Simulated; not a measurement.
# Li_Ba (0) in a 80-atom cell of BaLiF3 (Pm-3m), part 3 of 3

How does the lattice of BaLiF3 (Pm-3m) respond to Li_Ba at charge 0, and which states lie at the filling edge? The model is a cell of 80 host atoms with 1 Ba taken out and 1 Li put in.

Plane-wave PAW DFT, PBEsol; relaxation and single points of a defect supercell.

So far. Step 2 (Geometry, PBEsol): After 100 cycles the residual stands at 0.19, against 0.050 at cycle 51 and a least value of 0.0019. The cap of 100 cycles in the input ended the loop.

## Step 4: Single point

Level of this step: plane-wave PAW DFT, PBEsol; single point of a neutral defect supercell on the structure relaxed with PBEsol.

Defect states can disperse in a cell of this size, so the energy is taken again at a 2×2×2 shifted mesh, on the relaxed structure. This run also reports how far each state near the gap is spread, and the spin density at the nuclei.

The sampling is now a 2×2×2 shifted mesh.

q0_M1.point/input.yaml

```yaml
crystal:
  checkpoint: "../q0_M1.relax_smeared.run"
  host: checkpoint
basis:
  ecutwfc: 420
  xc_grid: 2
hamiltonian:
  xc: pbesol
kpoints:
  mp_grid: { grid: [2, 2, 2], shift: [0.5, 0.5, 0.5] }
magnetization:
  spin_polarized: true
  initial_magnetization: 1
  spin_locking: { lock_magnetization: hard }
scf:
  occupations: { method: fermi_dirac, width: 0.01 }
  max_iter: 100
output:
  forces: true
  eigenvalues: true
  charged_corrections:
    epsilon: 2.69
    static_epsilon: 15.66
    defect_position: [0.5, 0.5, 0.5]
  eigenstates: { localisation: true }
  populations: true
  efg: {}
  band_densities: [{ bands: [v1, v1] }, { bands: [c1, c1] }]
  write_density: true
  write_potential: true
  volumetric_format: npy
checkpoint:
  read: "../q0_M1.relax_smeared.run"
  write: "../q0_M1.point.run"
  compress: false
  write_wavefunctions: false
  write_every: 100000
```

On the command line:

```
$ dft run input.yaml --threads 4 --pin off --max-ram 7536MiB --backend cpu --events-out ev --progress --plain --runs-dir out
```

Numbers of over 12 decimals in the logs are rounded to 6 here.

What it wrote:

```text
[...]
crystal.checkpoint: the structure is that of <dir>, a `relax` run, at its step 11: its result, under pbesol at a charge of 0 e; 80 atoms read, 0 with a starting moment; crystal.structure_sha256 for this input is
Ba: output.efg is read without spin–orbit coupling, which moves field gradients at and beside such atoms by some per cent and up to a factor of two; PAW files take it under magnetization.noncollinear and magnetization.spin_orbit
[...]
Crystal: 80 atoms, lattice volume = 992.541 Å³
Basis set: ecut = 420 eV, 19579 PW (Γ), exchange–correlation on 150×150×150 points (8 copies of the dense FFT grid, shifted against one another)
Bands: 349, of which v1, the nominal top of the filled ones, is band 269 counted from 1 (268 counted from 0)
Symmetry: 1 space group operations
[...]
k-points: 4 of 8 (time reversal used)
[...]
Stability of the state it starts from, as read at its close in the collinear treatment: not read negative (Ritz values of 1 − χ₀K, real part plus size of imaginary part, from 0.89 to 1.2, by its mixing steps under no symmetry); [...]
Starting moments: Σ|m| = 1 μB on 80 of 80 sites; this step starts from the density that it was given
[...]
iter 1 solved again at ethr=8.71e-7 eV; its pass at ethr=3.10e-3 eV (dr2=4.68e-3 eV) is discarded
[...]
SCF iter  12: F=-129952.138516 eV  HF=-129952.138516 eV  |F-HF|=3.13e-9  |Δ(HF+E_count)|=   2.36e-9  Δρ=5.37e-7 (↑2.32e-7 ↓5.37e-7)  dr2=4.93e-9  dr2_m=4.77e-10  M=1.000 μB ∫|m|=1.077 μB  ethr=2.25e-12  ⟨swp⟩=6.0  Hψ=13564  notcnv=0
SCF 1 converged in 12 iterations: F = -129952.138516 eV  dr2 = 4.93e-9
[...]
SCF converged after 12 iterations
[...]
Magnetization: 1.0000 μB (269.0000 up, 268.0000 down)
Absolute magnetization: 1.0771 μB (∫|ρ↑−ρ↓|, with the PAW one-centre terms)
[...]
Per-site moments (μB) at R_I (Å): [(0.000814392, 1.144759), (0.00079139, 1.142982), (-5.449862168527615e-5, 0.811743), [... 77 left out ...]
Free energy (F): -129952.138516 eV
[...]
Internal energy: -129952.129477 eV  (E = F + TS)
E sigma→0 (E₀):  -129952.133997 eV
Entropy (-TS):   -0.009039 eV (-0.113 meV/atom)
Fermi energy:    4.583091 (↑ 8.081995, ↓ 4.581725) eV
[...]
--- Forces (eV/Å), atoms counted from 1 ---
  atom   1  Ba    -0.00517290     0.00045357     0.00129495
  atom   2  Ba     0.00459128     0.00457443     0.00423031
  [... 33 atoms left out ...]
  atom  36  F      0.00236915     0.00645948     0.00724265
  [... 1 atom left out ...]
  atom  38  F     -0.00370260     0.00383691    -0.00163970
  [... 1 atom left out ...]
  atom  40  F     -0.00520546    -0.00149061     0.00463253
  [... 14 atoms left out ...]
  atom  55  F      0.00067223    -0.00771598     0.00474897
  [... 3 atoms left out ...]
  atom  59  F      0.01135824     0.00139169     0.01040875
  [... 5 atoms left out ...]
  atom  65  F      0.00019844     0.00677971    -0.00930529
  [... 1 atom left out ...]
  atom  67  F      0.01034578     0.00938702     0.00075945
  [... 3 atoms left out ...]
  atom  71  Li    -0.00259084     0.00264082     0.00289161
  [... 5 atoms left out ...]
  atom  77  F     -0.00989567    -0.01376185    -0.00192337
  [... 1 atom left out ...]
  atom  79  F     -0.00873859    -0.00224557    -0.01282838
  [... 1 atom left out ...]
  max |Σ_I F_I| component: 8.86e-6 eV/Å
--- PAW observables at the nuclei: V_zz in 10²¹ V/m², potentials from the cell's mean, atoms counted from 1 ---
  [... 70 lines on atoms farther from the defect left out ...]
  atom  36  F  V_zz =    -0.837889   η = 0.8071   by run symmetry: allowed
            electrostatic potential = -739.817908 V   contact ρ = 3108.698710 e/Å³   contact ρ_s (e/Å³): all electrons +0.000811, valence +0.013638
  [... 2 lines on atoms farther from the defect left out ...]
  atom  38  F  V_zz =    +0.845009   η = 0.9534   by run symmetry: allowed
[...]
atom  40  F  V_zz =    +0.844939   η = 0.9527   by run symmetry: allowed
[...]
atom  55  F  V_zz =    +0.739482   η = 0.5468   by run symmetry: allowed
[...]
atom  59  F  V_zz =    +1.423955   η = 0.6859   by run symmetry: allowed
[...]
atom  65  F  V_zz =    +0.743268   η = 0.5301   by run symmetry: allowed
[...]
atom  67  F  V_zz =    +1.425585   η = 0.6868   by run symmetry: allowed
[...]
atom  71  Li V_zz =    +0.095937   η = 0.0053   by run symmetry: allowed
[...]
atom  77  F  V_zz =    +1.360319   η = 0.7152   by run symmetry: allowed
[...]
atom  79  F  V_zz =    +1.363057   η = 0.7137   by run symmetry: allowed
[...]
--- Band table (eV; the first three rows and the last of 8) ---
[...]
[... further k-points left out ...]
--- Löwdin populations: 80 sites ---
  site symbol       q [e]    m [muB]
     0     Ba      8.1509     0.0007
     1     Ba      8.1570     0.0006
  [... 33 atoms left out ...]
    35      F      7.7408     0.0073
  [... 1 atom left out ...]
    37      F      7.7423     0.0051
  [... 1 atom left out ...]
    39      F      7.7423     0.0051
  [... 14 atoms left out ...]
    54      F      7.7283     0.0271
  [... 3 atoms left out ...]
    58      F      7.7257     0.0308
  [... 5 atoms left out ...]
    64      F      7.7283     0.0271
  [... 1 atom left out ...]
    66      F      7.7256     0.0308
  [... 3 atoms left out ...]
    70     Li      2.2038    -0.0004
  [... 5 atoms left out ...]
    76      F      7.7254     0.0312
  [... 1 atom left out ...]
    78      F      7.7253     0.0313
  [... 1 atom left out ...]
  spilling = 0.008539 (of n_electrons = 537.000000)
--- Band densities, each state counted as filled ---
  window                                       electrons  max residual (eV)  cut levels
  bands: [v1, v1]                    1.000000 + 1.000000             1.6e-8           2
  bands: [c1, c1]                    1.000000 + 1.000000             8.5e-5           2
```

It took 5.9 min on 4 threads of Arm Neoverse V1, shared host; peak memory 6.5 GiB.

Under PBEsol at a 2×2×2 shifted mesh the largest force component on this structure is 0.03 eV/Å.

From eigenstates.tsv, first k-point; energies on the run's zero. The participation number counts the atoms that a state is spread over, of 80; bands count from 0.

```
spin  band  energy (eV)  occupation  participation  largest share on  share
down   261        4.475        1.00           37.0               F75   0.05
down   262        4.484        1.00           36.7                F5   0.05
down   263        4.486        1.00           36.2               F69   0.05
down   264        4.509        1.00           31.4               F58   0.08
down   265        4.521        1.00           36.9                F5   0.06
down   266        4.533        0.99           30.9               F77   0.06
down   267        4.600        0.13           44.7               F76   0.03
down   268        4.601        0.13           44.1               F80   0.03
down   269       11.606        0.00           42.0               Ba2   0.04
down   270       11.607        0.00           42.0              Ba72   0.04
down   271       12.482        0.00           11.2              Li71   0.26
  up   263        4.449        1.00           39.1               F46   0.05
  up   264        4.464        1.00           32.2               F58   0.08
  up   265        4.475        1.00           40.3               F76   0.05
  up   266        4.487        1.00           32.3               F79   0.06
  up   267        4.553        1.00           47.4               F78   0.03
  up   268        4.553        1.00           47.3               F46   0.03
  up   269       11.606        0.00           42.0               Ba2   0.04
  up   270       11.607        0.00           42.0              Ba72   0.04
  up   271       12.477        0.00           11.2              Li71   0.26
  up   272       12.712        0.00           36.5              Ba32   0.06
  up   273       12.723        0.00           38.4              Ba41   0.06
```

Löwdin populations of the atoms near the centre, and their excess over far atoms of the same element, which can also hold differences between inequivalent host sites (the log counts sites from 0):

```
atom  distance from the centre (Å)  electrons  excess
Li71                          1.12      2.204  -0.100
 F38                          2.70      7.742   0.010
 F40                          2.70      7.742   0.010
 F36                          2.70      7.741   0.009
 F77                          2.89      7.725  -0.006
 F79                          2.89      7.725  -0.007
 F55                          2.89      7.728  -0.004
 F67                          2.89      7.726  -0.006
```

The atoms' spheres hold 0.97 of the 1 μB, none over 0.03 μB.

Isotropic hyperfine couplings from the contact spin densities (Fermi contact term with core polarisation, no dipolar part), the largest:

```
atom  isotope  distance from the centre (Å)  contact spin density (e/Å³)  A (MHz)
 F79      19F                          2.89                      0.00613      3.8
 F76      19F                          2.95                      0.00612      3.8
 F77      19F                          2.89                      0.00611      3.8
 F67      19F                          2.89                      0.00607      3.8
 F59      19F                          2.89                      0.00605      3.8
Ba61    137Ba                          5.60                      -0.0449     -3.3
Ba51    137Ba                          5.60                      -0.0449     -3.3
 F45      19F                          4.86                      0.00532      3.3
Ba62    137Ba                          3.84                      -0.0444     -3.3
Ba52    137Ba                          3.84                      -0.0444     -3.3
```

Spin density in the ac plane at fractional y = 0.500, through the centre, with atoms of Ba and F and Li within 0.45 Å of it.

Ten even steps from '0' (0.000 e/Å³) to '9' (0.051 e/Å³), each cell a mean:
```
0000000164000000000000045100000
0000000001000000000000001000000
0000000000000000000000000000000
0000000000000000000000000000000
0000000000000034000000320000001
2000000100000029500000482000002
2100000010000002720000056100000
0000000000000000000000001000000
0000000000000000000000000000000
0000000000000000000000000000000
0000000000000000000000220000000
0000000210000000000000494000000
0000000011000000000000028400000
0000000000000000000000001100000
0000000000000000000000000000000
0000000000000000000000000000000
0000001100000011000000100000013
6100002641000039200000362000018
5710000143000005820000047200000
0100000000000000210000001100000
0000000000000000000000000000000
0000000000000000000000000000000
0000002100000000000000210000000
0000003730000000000000371000000
```
Columns run along a (11.2 Å), rows up along c (11.2 Å). Atoms in or near the plane, at fractional coordinates: Ba at (0.00, 0.00), F at (0.25, 0.00), F at (0.00, 0.25), F at (0.25, 0.25), Ba at (0.00, 0.50), F at (0.26, 0.50), F at (0.00, 0.75), F at (0.26, 0.74), Ba at (0.50, 0.00), F at (0.75, 0.00), F at (0.50, 0.24), F at (0.76, 0.24), Li at (0.38, 0.54), F at (0.76, 0.50) and more.

Valence density in the ac plane at fractional y = 0.500, through the centre, with atoms of Ba and F and Li within 0.45 Å of it. It is the smooth field of the valence electrons, not physical close to the nuclei.

Values in units of 1e0 e/Å³, 13 rows by 16 columns, each cell a mean:
```
1.0 1.1 0.2 1.4 4.6 0.8 0.2 0.9 1.0 1.1 0.2 1.3 4.8 0.8 0.2 0.9
0.4 0.4 0.1 0.1 0.2 0.1 0.1 0.3 0.4 0.4 0.2 0.2 0.2 0.1 0.1 0.2
2.5 0.2 0.2 2.2 2.0 0.2 0.3 3.8 3.3 0.2 0.3 3.2 2.6 0.2 0.3 3.1
6.8 0.9 0.1 2.4 7.7 1.2 0.1 2.0 5.8 0.8 0.1 2.4 6.5 0.9 0.1 2.5
0.4 0.3 0.1 0.1 0.5 0.4 0.1 0.0 0.2 0.2 0.1 0.1 0.3 0.3 0.2 0.2
0.9 0.2 0.2 1.7 1.3 0.3 1.3 0.1 0.0 0.0 0.2 1.4 1.4 0.2 0.7 1.1
0.8 0.9 0.2 2.9 8.2 1.1 0.3 0.1 0.0 0.0 0.1 2.4 8.5 1.4 0.5 1.0
1.0 0.8 0.2 0.2 0.8 0.5 0.1 0.0 0.0 0.0 0.0 0.1 0.8 0.6 0.1 0.4
0.4 0.1 0.3 0.9 0.4 0.1 0.2 0.5 0.2 0.0 0.1 0.4 0.3 0.1 0.2 0.8
6.9 0.6 0.3 4.9 6.7 0.5 0.3 4.7 5.9 0.4 0.2 3.1 6.9 0.7 0.2 4.4
2.4 0.7 0.1 0.5 2.1 0.6 0.1 0.8 3.2 0.7 0.1 0.5 3.5 1.3 0.1 0.5
0.4 0.1 0.2 0.3 0.2 0.1 0.4 0.7 0.4 0.1 0.1 0.3 0.2 0.2 0.4 0.7
1.0 0.6 0.4 4.5 4.4 0.3 0.7 1.1 1.0 0.6 0.3 4.2 4.5 0.3 0.7 1.1
```
Columns run along a (11.2 Å), rows up along c (11.2 Å). Atoms in or near the plane, at fractional coordinates: Ba at (0.00, 0.00), F at (0.25, 0.00), F at (0.00, 0.25), F at (0.25, 0.25), Ba at (0.00, 0.50), F at (0.26, 0.50), F at (0.00, 0.75), F at (0.26, 0.74), Ba at (0.50, 0.00), F at (0.75, 0.00), F at (0.50, 0.24), F at (0.76, 0.24), Li at (0.38, 0.54), F at (0.76, 0.50) and more.

Electrostatic potential energy in the ac plane at fractional y = 0.500, through the centre, with atoms of Ba and F and Li within 0.45 Å of it. With pseudopotentials it is smooth inside the atoms' cores, unlike the true potential.

Ten even steps from '0' (-36 eV) to '9' (13 eV), each cell a mean:
```
0015897202898520013799510599731
2125899876999863223689976799874
7667899999999997666789999999998
9988999999999989988999999999999
5899996579999732699997348999963
0389994004999820059996102799950
0169998201799983149999510599994
7689999865899999889999986899999
9999999999889999999999999998888
6799999999756899999999999987544
1378995358853589999998447997311
0037994003876578999998200598410
0015898411799888999999720289731
2125899976899999999999986799974
7667899999999999999999999999998
9988999999999999999999999999999
5899984369999856899999668999963
0389993005999710279998202799950
0169998302899950039999510299994
7689999977999997569999974599999
9999999999998888999999999998888
6899999999986445789999999997544
1478994469985211258997458987311
0137982005986200025896102897410
```
Columns run along a (11.2 Å; values clipped at the 3rd and 97th percentile), rows up along c (11.2 Å). Atoms in or near the plane, at fractional coordinates: Ba at (0.00, 0.00), F at (0.25, 0.00), F at (0.00, 0.25), F at (0.25, 0.25), Ba at (0.00, 0.50), F at (0.26, 0.50), F at (0.00, 0.75), F at (0.26, 0.74), Ba at (0.50, 0.00), F at (0.75, 0.00), F at (0.50, 0.24), F at (0.76, 0.24), Li at (0.38, 0.54), F at (0.76, 0.50) and more.

From the caveats of place-levels on the PBEsol run of this state at a 2×2×2 shifted mesh, each cut to its opening words:

- charge 0 (1 μB): its alignment with the host at atomic sites is doubtful: the mean over the far sites moves by +0.0550 eV from their farther parts to their nearer, more than [...]
- charge 0 (1 μB): its displacements don't fall off away from the defect: farther atoms stand 0.019 Å off the host's places

## Step 5: Outcome

```json
{
 "charge": "0",
 "total moment": "1.00 μB, locked in the input",
 "energy gained in the first finished relaxation of this state as set up": "1.11 eV, from the randomly displaced start",
 "largest displacement from the ideal sites": "1.12 Å",
 "neighbours of Li71": "F 1.90, F 1.90, F 1.90, Li 2.40, F 3.10, F 3.10, F 3.10, F 3.10, F 3.10, F 3.11 Å",
 "move of Li71 off its site": "1.12 Å",
 "states at the filling edge": "filled in part"
}
```

At charge 0 the cell relaxes by 1.11 eV from its start (a figure that depends in part on that start) in its first finished relaxation; after the last one (PBEsol) atoms stand up to 1.12 Å from the ideal sites. place-levels (PBEsol) holds charge 0 at 1 μB, and puts (0/−1) at 0.28 eV above the valence top, with a gap of 6.62 eV. The energy fell by 1.108 eV from the randomly displaced start; against the sites as typed, Li71 ends farthest off, by 1.12 Å, once the mean shift is taken out. Li71 ends 1.12 Å from where it was put, so the defect's name tells the start alone. Under PBEsol at a 2×2×2 shifted mesh, some levels at the filling edge are filled in part, under a smearing of 0.01 eV. Under PBEsol the spin or a carrier reads as spread out; as far as it is, those hyperfine couplings shrink as the cell grows and aren't those of a centre alone. Fixed occupations did not converge here, and a width of 0.01 eV did. Keep in mind: PBEsol makes the gap too small and tends to spread out bound carriers; spin–orbit coupling, which can matter with heavy atoms, is left out.

[Logs are printed without paths, hosts, clocks, repeated set-up lines and the standing remarks that a program may print on its own settings, such as how far it seeks lower states.]

[Hosts, paths, dates, database ids (printed as entryN), source tags and the programs' standing remarks are cut or masked in the printed files.]

[A defect's name tells the site on which it was built; relaxed atoms can leave that site.]

[For some hosts the program warned that the k-mesh of the response run may be too coarse for force constants and the static dielectric constant; such warnings are not shown here.]
